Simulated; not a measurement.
# As_C in C (Fd-3m), charge 0, part 2 of 2

How does the lattice of C (Fd-3m) respond to As_C at charge 0, and which states lie at the filling edge? The model is a cell of 128 host atoms with 1 C taken out and 1 As put in.

Plane-wave PAW DFT, PBEsol; relaxation and single points of a defect supercell.

So far: Set-up; Geometry, PBEsol.

## Step 3: Levels and charges at this geometry

Level of this step: plane-wave PAW DFT, PBEsol; single point of a neutral defect supercell on the structure relaxed with PBEsol; PAW set soft_1.

The relaxed structure is kept and the sampling changed to a 2×2×2 shifted mesh. This run also reports how far each state near the gap is spread, and the spin density at the nuclei.

The sampling is now a 2×2×2 shifted mesh.

q0_M1.point/input.yaml reads:

```yaml
crystal:
  checkpoint: "../q0_M1.relax.run"
  host: checkpoint
basis:
  ecutwfc: 420
  xc_grid: 2
hamiltonian:
  xc: pbesol
  pseudopotentials: { kind: paw, paw: { folder: soft_1 }, xc_functional: pbe }
kpoints:
  mp_grid: { grid: [2, 2, 2], shift: [0.5, 0.5, 0.5] }
magnetization:
  spin_polarized: true
  initial_magnetization: 1
  spin_locking: { lock_magnetization: hard }
scf:
  occupations: { method: fermi_dirac, width: 0.01 }
  max_iter: 80
output:
  forces: true
  eigenvalues: true
  charged_corrections:
    epsilon: 5.87
    static_epsilon: 5.87
    defect_position: [0.5, 0.5, 0.5]
  eigenstates: { localisation: true }
  populations: true
  efg: {}
checkpoint:
  read: "../q0_M1.relax.run"
  write: "../q0_M1.point.run"
  compress: false
  write_wavefunctions: false
  write_every: 100000
```

Run with:

```sh
> dft run input.yaml --threads 4 --pin off --max-ram 7536MiB --backend cpu --events-out ev --progress --plain --runs-dir out
```

Numbers of over 12 decimals in the logs are rounded to 6 here.

Output:

```text
[...]
crystal.checkpoint: the structure is that of <dir>, a `relax` run, at its step 17: its result, under pbesol at a charge of 0 e; 128 atoms read, 0 with a starting moment; crystal.structure_sha256 for this input is
[...]
Crystal: 128 atoms, lattice volume = 718.100 Å³
Basis set: ecut = 420 eV, 14163 PW (Γ), exchange–correlation on 144×144×144 points (8 copies of the dense FFT grid, shifted against one another)
Bands: 390, of which v1, the nominal top of the filled ones, is band 262 counted from 1 (261 counted from 0)
Symmetry: 1 space group operations
[...]
k-points: 4 of 8 (time reversal used)
[...]
Stability of the state it starts from, as read at its close in the collinear treatment: not read negative (Ritz values of 1 − χ₀K, real part plus size of imaginary part, from 0.99 to 1.3, by its mixing steps under no symmetry); [...]
Starting moments: Σ|m| = 1 μB on 128 of 128 sites; this step starts from the density that it was given
[...]
iter 1 solved again at ethr=1.31e-5 eV; its pass at ethr=3.10e-3 eV (dr2=6.84e-2 eV) is discarded
[...]
SCF iter   8: F=-36129.631876 eV  HF=-36129.631876 eV  |F-HF|=2.55e-10  |Δ(HF+E_count)|=  3.64e-10  Δρ=2.76e-7 (↑2.76e-7 ↓2.41e-7)  dr2=1.32e-9  dr2_m=5.74e-11  M=1.000 μB ∫|m|=1.006 μB  ethr=7.38e-12  ⟨swp⟩=3.0  Hψ=7331  notcnv=0
SCF 1 converged in 8 iterations: F = -36129.631876 eV  dr2 = 1.32e-9
[...]
SCF converged after 8 iterations
[...]
Magnetization: 1.0000 μB (262.0000 up, 261.0000 down)
Absolute magnetization: 1.0060 μB (∫|ρ↑−ρ↓|, with the PAW one-centre terms)
[...]
Per-site moments (μB) at R_I (Å): [(0.000987519, 0.633858), (0.00189627, 0.634618), (0.00135665, 0.633564), [... 125 left out ...]
Free energy (F): -36129.631876 eV
[...]
Internal energy: -36129.631857 eV  (E = F + TS)
E sigma→0 (E₀):  -36129.631866 eV
Entropy (-TS):   -0.000019 eV (-0.000 meV/atom)
Fermi energy:    17.912090 (↑ 17.984620, ↓ 15.756357) eV
[...]
--- Forces (eV/Å), atoms counted from 1 ---
  atom   1  C      0.06611976     0.06740734     0.06569434
  atom   2  C     -0.04896206    -0.04840568    -0.04802224
  [... 50 atoms left out ...]
  atom  53  C      0.25151256    -0.18919823    -0.18711631
  atom  54  C     -0.37956003    -0.04217635    -0.03394714
  [... 23 atoms left out ...]
  atom  78  C     -0.03242350    -0.37590092    -0.03385378
  [... 4 atoms left out ...]
  atom  83  C     -0.18834683    -0.18730016     0.25088975
  atom  84  C     -0.02837568    -0.03798538    -0.38523349
  atom  85  As     0.55505261     0.56370632     0.56736658
  atom  86  C     -0.06217361    -0.05907656    -0.06187497
  atom  87  C     -0.00435553    -0.00475503     0.04652088
  [... 5 atoms left out ...]
  atom  93  C     -0.00948030     0.04826549    -0.00922910
  [... 23 atoms left out ...]
  atom 117  C      0.04746458    -0.00522861    -0.00626644
  [... 11 atoms left out ...]
  max |Σ_I F_I| component: 5.66e-6 eV/Å
--- PAW observables at the nuclei: V_zz in 10²¹ V/m², potentials from the cell's mean, atoms counted from 1 ---
  [... 104 lines on atoms farther from the defect left out ...]
  atom  53  C  V_zz =    -0.474975   η = 0.9129   by run symmetry: allowed
            electrostatic potential = -419.366899 V   contact ρ = 860.134429 e/Å³   contact ρ_s (e/Å³): all electrons +0.207549, valence +0.206121
  atom  54  C  V_zz =    -0.307620   η = 0.5828   by run symmetry: allowed
[...]
atom  78  C  V_zz =    -0.306661   η = 0.5789   by run symmetry: allowed
[...]
atom  83  C  V_zz =    -0.475175   η = 0.9104   by run symmetry: allowed
[...]
atom  84  C  V_zz =    -0.306818   η = 0.5848   by run symmetry: allowed
[...]
atom  85  As V_zz =    +0.380232   η = 0.0527   by run symmetry: allowed
[...]
atom  86  C  V_zz =    -0.454130   η = 0.0002   by run symmetry: allowed
[...]
atom  87  C  V_zz =    -0.425730   η = 0.5635   by run symmetry: allowed
[...]
atom  93  C  V_zz =    -0.426106   η = 0.5644   by run symmetry: allowed
[...]
atom 117  C  V_zz =    -0.425477   η = 0.5651   by run symmetry: allowed
[...]
--- Band table (eV; the first three rows and the last of 8) ---
[...]
[... further k-points left out ...]
--- Löwdin populations: 128 sites ---
  site symbol       q [e]    m [muB]
     0      C      3.9877     0.0028
     1      C      3.9898     0.0044
  [... 50 atoms left out ...]
    52      C      3.9982     0.0146
    53      C      4.1782     0.0225
  [... 23 atoms left out ...]
    77      C      4.1782     0.0225
  [... 4 atoms left out ...]
    82      C      3.9982     0.0146
    83      C      4.1781     0.0226
    84     As     13.7568     0.1062
    85      C      4.1918     0.0219
    86      C      3.9937     0.0069
  [... 5 atoms left out ...]
    92      C      3.9936     0.0069
  [... 23 atoms left out ...]
   116      C      3.9936     0.0069
  [... 11 atoms left out ...]
  spilling = 0.003390 (of n_electrons = 523.000000)
```

The job ended after 4.5 min (4 threads of Arm Neoverse V1, shared host; peak memory 5.6 GiB).

Under PBEsol at a 2×2×2 shifted mesh the largest force component on this structure is 0.57 eV/Å, so it isn't at rest in these settings.

From eigenstates.tsv, first k-point; energies on the run's zero. The participation number counts the atoms that a state is spread over, of 128; bands count from 0.

```
spin  band  energy (eV)  occupation  participation  largest share on  share
down   255       12.386        1.00           83.6               C86   0.04
down   256       12.577        1.00          116.9               C54   0.02
down   257       12.577        1.00          116.9               C84   0.02
down   258       13.094        1.00          124.5               C86   0.01
down   259       13.586        1.00          126.2               C54   0.01
down   260       13.586        1.00          126.2               C65   0.01
down   261       18.016        0.00           52.1              As85   0.09
down   262       18.187        0.00           86.4              As85   0.05
down   263       18.188        0.00           86.6              As85   0.05
down   264       18.285        0.00          117.9               C86   0.02
down   265       18.289        0.00          122.3               C86   0.01
  up   256       12.567        1.00          117.6               C54   0.02
  up   257       12.567        1.00          117.6               C84   0.02
  up   258       13.083        1.00          124.8               C86   0.01
  up   259       13.576        1.00          126.3               C54   0.01
  up   260       13.577        1.00          126.3               C65   0.01
  up   261       17.905        1.00           42.4              As85   0.10
  up   262       18.153        0.00           80.9              As85   0.06
  up   263       18.153        0.00           81.1              As85   0.06
  up   264       18.269        0.00          117.5               C86   0.02
  up   265       18.275        0.00          122.4               C86   0.01
  up   266       18.275        0.00          122.4               C86   0.01
```

Under PBEsol at the first k-point of a 2×2×2 shifted mesh, the highest filled state is spin up, spread over 42 of 128 atoms, and the lowest empty one, 0.11 eV above it, is spin down, spread over 52 of 128 atoms.

Löwdin populations of the atoms near the centre, and their excess over far atoms of the same element, which can also hold differences between inequivalent host sites (the log counts sites from 0):

```
atom  distance from the centre (Å)  electrons  excess
As85                          0.07     13.757       -
 C86                          1.73      4.192   0.203
 C84                          1.78      4.178   0.189
 C54                          1.78      4.178   0.189
 C78                          1.79      4.178   0.189
 C93                          2.55      3.994   0.005
C117                          2.55      3.994   0.005
 C87                          2.56      3.994   0.005
```

The atoms' spheres hold 0.34 of the 1 μB, none over 0.03 μB.

Contact couplings A = (2/3) μ0 ge μB gN μN ρs / (2S h), for each element's most abundant magnetic isotope:

| atom | isotope | distance from the centre (Å) | contact spin density (e/Å³) | A (MHz) |
| --- | --- | --- | --- | --- |
| As85 | 75As | 0.07 | 1.50 | 170.1 |
| C86 | 13C | 1.73 | 0.305 | 50.8 |
| C48 | 13C | 2.96 | 0.245 | 40.9 |
| C108 | 13C | 2.96 | 0.245 | 40.9 |
| C60 | 13C | 2.95 | 0.245 | 40.9 |
| C84 | 13C | 1.78 | 0.219 | 36.6 |
| C54 | 13C | 1.78 | 0.219 | 36.5 |
| C78 | 13C | 1.79 | 0.219 | 36.4 |
| C83 | 13C | 2.56 | 0.208 | 34.6 |
| C53 | 13C | 2.56 | 0.208 | 34.6 |

## Step 4: Outcome

```
charge                                                                 : 0
total moment                                                           : 1.00 μB, locked in the input
energy gained in the first finished relaxation of this state as set up : 13.41 eV, from the randomly displaced start
largest displacement from the ideal sites                              : 0.25 Å
neighbours of As85                                                     : C 1.76, C 1.76, C 1.76, C 1.79, C 2.51, C 2.51, C 2.51 Å
move of As85 off its site                                              : 0.06 Å
highest filled state at the first k-point                              : spin up, spread over 42 of 128 atoms
lowest empty state at the first k-point                                : 0.11 eV above it, spin down, spread over 52 of 128 atoms
```

What this shows: At charge 0 the cell relaxes by 13.41 eV from its start (a figure that depends in part on that start) in its first finished relaxation; after the last one (PBEsol) atoms stand up to 0.25 Å from the ideal sites; at the first k-point the highest filled state is spread over 42 of 128 atoms and the lowest empty one lies 0.11 eV above it. place-levels (PBEsol) holds charge 0 at 1 μB, and puts (+1/0) at 3.82 eV and (0/−1) at 4.05 eV (with band filling) above the valence top, with a gap of 4.02 eV. The energy fell by 13.408 eV from the randomly displaced start; against the sites as typed, C84 ends farthest off, by 0.25 Å, once the mean shift is taken out. What this leaves open: PBEsol makes the gap too small and tends to spread out bound carriers; force components of up to 0.57 eV/Å remain in a run at the final settings.

[Logs are printed without paths, hosts, clocks, repeated set-up lines and the standing remarks that a program may print on its own settings, such as how far it seeks lower states.]

[Hosts, paths, dates, database ids (printed as entryN), source tags and the programs' standing remarks are cut or masked in the printed files.]

[A defect's name tells the site on which it was built; relaxed atoms can leave that site.]

[For some hosts the program warned that the k-mesh of the response run may be too coarse for force constants and the static dielectric constant; such warnings are not shown here.]
